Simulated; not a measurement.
# Ti (P6_3/mmc, 2 atoms in the cell): from the cell to its phonons

Task: relax Ti (P6_3/mmc, 2 atoms in the cell), then find its harmonic phonons.

Program: an electronic-structure code. Level of theory: DFT PBEsol, scalar-relativistic, plane waves, PAW; PAW set soft_1. Results are calculated unless marked as measured.

Report form: the programs' logs are mostly left out.

### 1. The structure

Symmetry: P6_3/mmc, No. 194, hexagonal system. The conventional cell has a = 2.950 Å, b = 2.950 Å, c = 4.680 Å, α = 90.00°, β = 90.00°, γ = 120.00°. Nearest to Ti lie 12 Ti at 2.89 to 2.95 Å.

### 2. Relaxation

The cell and atoms are relaxed, since residual forces and stress would shift the frequencies.

File input.yaml:

```yaml
crystal:
  lattice:
    - [2.95, 0.0, 0.0]
    - [-1.475, 2.5547749412, 0.0]
    - [0.0, 0.0, 4.68]
  atoms:
    - { symbol: Ti, position: [0.3333333333, 0.6666666667, 0.25] }
    - { symbol: Ti, position: [0.6666666667, 0.3333333333, 0.75] }
kpoints:
  mp_grid: { grid: [21, 21, 12] }
hamiltonian:
  xc: pbesol
  pseudopotentials: { kind: paw, paw: { folder: soft_1 }, xc_functional: pbe }
scf:
  occupations: { method: gaussian, width: 0.1 }
output:
  forces: true
  stress: true
  eigenvalues: true
relax:
  adjacent_minimum: "off"
  f_tol: 0.005
  max_steps: 80
  cell: { stress_tol: 0.05 }
```

Launch:

```sh
$ dft run input.yaml --threads 4 --pin off --max-ram 8192MiB --backend cpu --events-out ev --progress --plain --runs-dir out
```

Wall time 38 s (4 threads of Intel Xeon at 2.50GHz (Skylake/Cascade Lake), shared host); peak memory 0.52 GiB.

The steps of the relaxation:

```tsv
step	energy less that of the first step (eV)	largest force component (eV/Å)	pressure (GPa)	volume (Å³)
1	0.0000	0.0000	-5.80	35.27
2	0.0244	0.0000	9.13	31.23
3	-0.0347	0.0000	-0.54	33.58
4	-0.0351	0.0000	0.04	33.42
5	-0.0351	0.0000	0.01	33.43
6*	-0.0347	0.0000	0.02	33.43
```

Relaxation steps marked * repeat the geometry before them on a plane-wave basis chosen anew for their cell, so energy and pressure can jump there. Relaxation step 2 was tried and not accepted.

Forces are held to the 24 operations that the run works with; a distortion that breaks them can't arise in this run.

```tsv
conventional cell, symmetrised	before	after	change
a (Å)	2.950	2.900	-1.7 %
b (Å)	2.950	2.900	-1.7 %
c (Å)	4.680	4.589	-1.9 %
volume (Å³/atom)	17.64	16.71	-5.2 %
```

The relaxed structure:

```xyz
2
Lattice="2.9002 0.0000 0.0000 -1.4501 2.5116 0.0000 0.0000 0.0000 4.5895" Properties=species:S:1:pos:R:3 pbc="T T T"
Ti    0.0000    1.6744    1.1474
Ti    1.4501    0.8372    3.4421
```

Numbers from this step:

- pressure: 0.02151 GPa
- volume per atom: 16.71 Å³
- gap on the k-mesh: 0 eV

In this step the volume went from 17.64 to 16.71 Å³/atom.

### 3. Tight relaxation

Phonons need a cell at rest on their own settings, so the relaxation is repeated with tight tolerances on forces and stress on the k mesh and occupations of the first response run.

input.yaml, the sections that differ from step 2:

```yaml
crystal:
  lattice:
    - [2.9001542396, 0.0, 0.0]
    - [-1.4500771198, 2.5116072464, 0.0]
    - [0.0, 0.0, 4.589452674]
  atoms:
    - { symbol: Ti, position: [0.3333333333, 0.6666666667, 0.25] }
    - { symbol: Ti, position: [0.6666666667, 0.3333333333, 0.75] }
scf:
  occupations: { method: methfessel_paxton, width: 0.2 }
relax:
  adjacent_minimum: "off"
  f_tol: 0.001
  max_steps: 60
  cell: { stress_tol: 0.01 }
# kpoints, hamiltonian, output: as in step 2
```

Elapsed: 17 s, on 4 threads; peak memory 0.5 GiB; 56 s of CPU time.

Little changed from the start: no atom moved by 0.005 Å and no cell edge by 0.1 %.

Numbers from this step:

* pressure: -9.59e-5 GPa

The forces vanish by symmetry and the pressure is 0.000 GPa, within the tolerances set. The cell now holds 16.71 Å³/atom.

### 4. Linear response at the zone centre

The zone centre comes first: it holds the modes that light can see, as far as symmetry allows. No field response is asked, since the mesh shows no gap.

input.yaml, the sections that differ from step 3:

```yaml
crystal:
  lattice:
    - [2.90043546, 0.0, 0.0]
    - [-1.45021773, 2.5118507904, 0.0]
    - [0.0, 0.0, 4.588486561]
  atoms:
    - { symbol: Ti, position: [0.3333333333, 0.6666666667, 0.25] }
    - { symbol: Ti, position: [0.6666666667, 0.3333333333, 0.75] }
output:
  eigenvalues: true
phonons:
  method: dfpt
# kpoints, hamiltonian, scf: as in step 3
# relax: removed
```

Run time: 83 s. Hardware: 4 threads; peak memory 1.9 GiB; 4.4 min of CPU time.

Numbers from this step:

```yaml
sum_rule_residual_before_enforcement: 6.09e-6 eV/Å²
point_group: 6/mmm
highest_optical_mode_at_the_zone_centre_no_lo_to_term: 192.9 cm⁻¹
lowest_optical_zone_centre_mode: 127.4 cm⁻¹
```

Patterns of degenerate modes are one choice out of their space. Modes at Γ:

```tsv
mode	frequency (cm⁻¹)	symmetry
1	0.0	acoustic
2	0.0	acoustic
3	0.0	acoustic
4	127.4	E2g
5	127.4	E2g
6	192.9	B1g
```

Displacements in mode 5 (127.4 cm⁻¹), the largest set to 1:
```
Ti1  0.00  1.00  0.00
Ti2  0.00 -1.00  0.00
```

Displacements in mode 6 (192.9 cm⁻¹), the largest set to 1:
```
Ti1  0.00  0.00 -1.00
Ti2  0.00  0.00  1.00
```

Before it was imposed, the acoustic sum rule was missed by 6.1e-6 eV/Å². Small misses are needed for a sound result but don't prove that mesh and cutoff are converged. The lowest optical mode is real, 127 cm⁻¹.

### 5. Response at finite wavevector

Stability and thermal properties need the whole zone. Linear response on a 3×3×2 q mesh gives force constants as far as a supercell of that size would.

Edit input.yaml of step 4 so:

```diff
@@ -19 +19,9 @@
   method: dfpt
+  qmesh: [3, 3, 2]
+  temperatures: { t_max: 1000, t_step: 50 }
+  qpath:
+    path:
+      - [[0.0, 0.0, 0.0], [0.5, 0.0, 0.0], [0.33333333, 0.33333333, 0.0], [0.0, 0.0, 0.0], [0.0, 0.0, 0.5], [0.5, 0.0, 0.5], [0.33333333, 0.33333333, 0.5], [0.0, 0.0, 0.5]]
+      - [[0.5, 0.0, 0.5], [0.5, 0.0, 0.0]]
+      - [[0.33333333, 0.33333333, 0.5], [0.33333333, 0.33333333, 0.0]]
+    npoints: 10
```

It took 8.2 min on 4 threads; peak memory 2.8 GiB.

This step gave:

| Quantity | Value |
| --- | --- |
| sum-rule residual before enforcement | 1.40e-6 eV/Å² |
| lowest frequency on the path | 0 cm⁻¹ |
| highest frequency on the path or at a solved wavevector | 292.6 cm⁻¹ |
| mean frequency | 184.9 cm⁻¹ |
| Debye temperature (second moment) | 362 K |
| logarithmic mean frequency | 172.8 cm⁻¹ |
| lowest mode on the q mesh (acoustic modes at Γ apart) | 9.82 cm⁻¹ |
| zero-point energy per atom | 34.39 meV |
| heat capacity at 300 K | 23.23 J/(mol atoms K) |
| vibrational entropy at 300 K | 30.50 J/(mol atoms K) |

Frequencies (cm⁻¹) solved at each irreducible wavevector; negative means imaginary. Frequencies by wavevector, by row:

```tsv
q in reciprocal lattice units	star	mode 1	mode 2	mode 3	mode 4	mode 5	mode 6
0 0 0	1	0	0	0	127.4	127.4	192.9
0 0 -0.5	1	87.5	87.5	87.5	87.5	193.2	193.2
0 0.3333 0	6	92.5	109.7	211.7	212.2	217.9	252.1
0 0.3333 -0.5	6	165.2	165.2	168.2	168.2	260.7	260.7
0.3333 0.3333 0	2	178.5	178.5	197.5	197.5	227.1	292.6
0.3333 0.3333 -0.5	2	9.8	9.8	256	256	269.2	269.2
```

Interpolated from a 3×3×2 q mesh, rough between the solved points. Phonon branches along the path, in cm⁻¹:

```tsv
point	branch 1	branch 2	branch 3	branch 4	branch 5	branch 6
Γ	0	0	0	127	127	193
halfway	80	83	169	194	209	224
M	99	139	208	239	255	268
halfway	142	151	200	216	254	279
K	178	178	198	198	227	293
halfway	97	121	154	210	226	232
Γ	0	0	0	127	127	193
halfway	46	46	117	117	122	203
A	87	87	87	87	193	193
halfway	150	150	155	155	238	238
L	170	170	181	181	282	282
halfway	94	94	232	232	277	277
H	10	10	256	256	269	269
halfway	120	120	195	195	245	245
A	87	87	87	87	193	193
jump to L	170	170	181	181	282	282
halfway	128	160	191	223	269	271
M	99	139	208	239	255	268
jump to H	10	10	256	256	269	269
halfway	110	110	235	244	244	281
K	178	178	198	198	227	293
```

Tetrahedra on a 24×24×14 mesh, mean over bins of 5 cm-1. Interpolated from a 3×3×2 q mesh, rough between the solved points. The phonon density of states by wavenumber; read off at these points:

```tsv
wavenumber (cm⁻¹)	phonon density of states (1/cm⁻¹/cell)
2	1.0e-5
12	1.1e-4
22	4.8e-4
32	0.00124
42	0.00222
52	0.00352
62	0.00515
72	0.00741
82	0.0105
92	0.0153
102	0.0260
112	0.0361
122	0.0288
132	0.0287
142	0.0274
152	0.0243
162	0.0223
172	0.0156
182	0.0254
192	0.0350
202	0.0353
208	0.0435
212	0.0380
222	0.0309
232	0.0326
242	0.0276
252	0.0355
262	0.0337
268	0.0435
272	0.0408
282	0.00732
292	6.0e-4
```

Second derivatives of the energy by pair, one row for each kind of neighbour of each atom listed. Each entry sums the pair over the periodic images of the supercell that the q mesh stands for, and in a polar crystal it holds the long-range dipole part too. Force constants by pair, by row:

```tsv
atom	neighbour	distance (Å)	third of the trace (eV/Å²)	along the pair's line (eV/Å²)
Ti1	itself	0	6.677	–
Ti1	Ti	2.84	-0.5557	-1.872
Ti1	Ti	2.9	-0.6199	-1.417
Ti1	Ti	4.06	0.2	0.4202
Ti1	Ti	4.588	-0.2997	-1.883
Ti1	Ti	4.989	0.0152	0.0492
Ti1	Ti	5.024	-0.1964	-0.2367
Ti1	Ti	5.428	-0.0623	-0.0562
Ti1	Ti	6.804	0.0761	0.0728
Ti2	itself	0	6.677	–
Ti2	Ti	2.84	-0.5557	-1.872
Ti2	Ti	2.9	-0.6199	-1.417
Ti2	Ti	4.06	0.2	0.4202
Ti2	Ti	4.588	-0.2997	-1.883
Ti2	Ti	4.989	0.0152	0.0492
Ti2	Ti	5.024	-0.1964	-0.2367
Ti2	Ti	5.428	-0.0623	-0.0562
Ti2	Ti	6.804	0.0761	0.0728
```

Harmonic thermodynamic functions per atom, from the density of states. Interpolated from a 3×3×2 q mesh, rough between the solved points. Thermodynamic functions, by row:

```tsv
T (K)	F_vib (meV/atom)	S (J/mol-atom/K)	C_V (J/mol-atom/K)
0	34.39	0	0
50	34.11	2.076	5.241
100	31.38	8.752	14.38
200	15.4	21.43	21.34
300	-11.76	30.5	23.23
400	-47.05	37.3	23.95
500	-88.6	42.69	24.3
600	-135.2	47.14	24.5
700	-186.1	50.92	24.61
800	-240.6	54.21	24.69
900	-298.3	57.12	24.74
1000	-358.9	59.73	24.78
```

Harmonic mean-square displacement, third of the trace. Interpolated from a 3×3×2 q mesh, rough between the solved points. Mean square displacements, by row:

```tsv
T (K)	Ti1 U_eq (Å²)	Ti2 U_eq (Å²)
0	0.00223	0.00223
100	0.00331	0.00331
300	0.00793	0.00793
600	0.01545	0.01545
```

Symmetry leaves 6 wavevectors to solve. The lowest mode among them, the acoustic zeros apart, lies at q = (0.333, 0.333, -0.5) and is real, 9.8 cm⁻¹.

### 6. What came out

```
space group after relaxation (within 0.01 Å)            : P6_3/mmc
volume per atom                                         : 16.7 Å³
electronic character                                    : no gap on this mesh
highest optical mode at the zone centre (no LO-TO term) : 193 cm⁻¹
lowest optical zone-centre mode                         : 127 cm⁻¹
lowest mode on the q mesh (acoustic modes at Γ apart)   : 9.8 cm⁻¹
highest frequency on the path or at a solved wavevector : 293 cm⁻¹
zero-point energy per atom                              : 34.4 meV
heat capacity at 300 K                                  : 23.2 J/(mol atoms K)
vibrational entropy at 300 K                            : 30.5 J/(mol atoms K)
Debye temperature (second moment)                       : 362 K
imaginary modes on the 3×3×2 q mesh                     : none
```

**Reading.** The structure is a minimum as far as tested: no mode is imaginary at the 6 irreducible wavevectors of the 3×3×2 mesh, and the softest away from the acoustic zeros lies at 10 cm⁻¹. The optical modes at Γ span 127 to 193 cm⁻¹. The q mesh stands for a supercell only 8.7 Å across, so branches between the solved wavevectors are rough. With no gap, or one that is small against the smearing, the frequencies hang on the k mesh and the smearing, most of all near Kohn anomalies. The PAW files were made for PBE and serve the other functionals too. These are harmonic frequencies at zero temperature: anharmonic shifts, linewidths and thermal expansion are left out.

[Logs are printed without paths, hosts, clocks, repeated set-up lines and the standing remarks that a program may print on its own settings, such as how far it seeks lower states.]

[Hosts, paths, dates, database ids (printed as entryN), source tags and the programs' standing remarks are cut or masked in the printed files.]
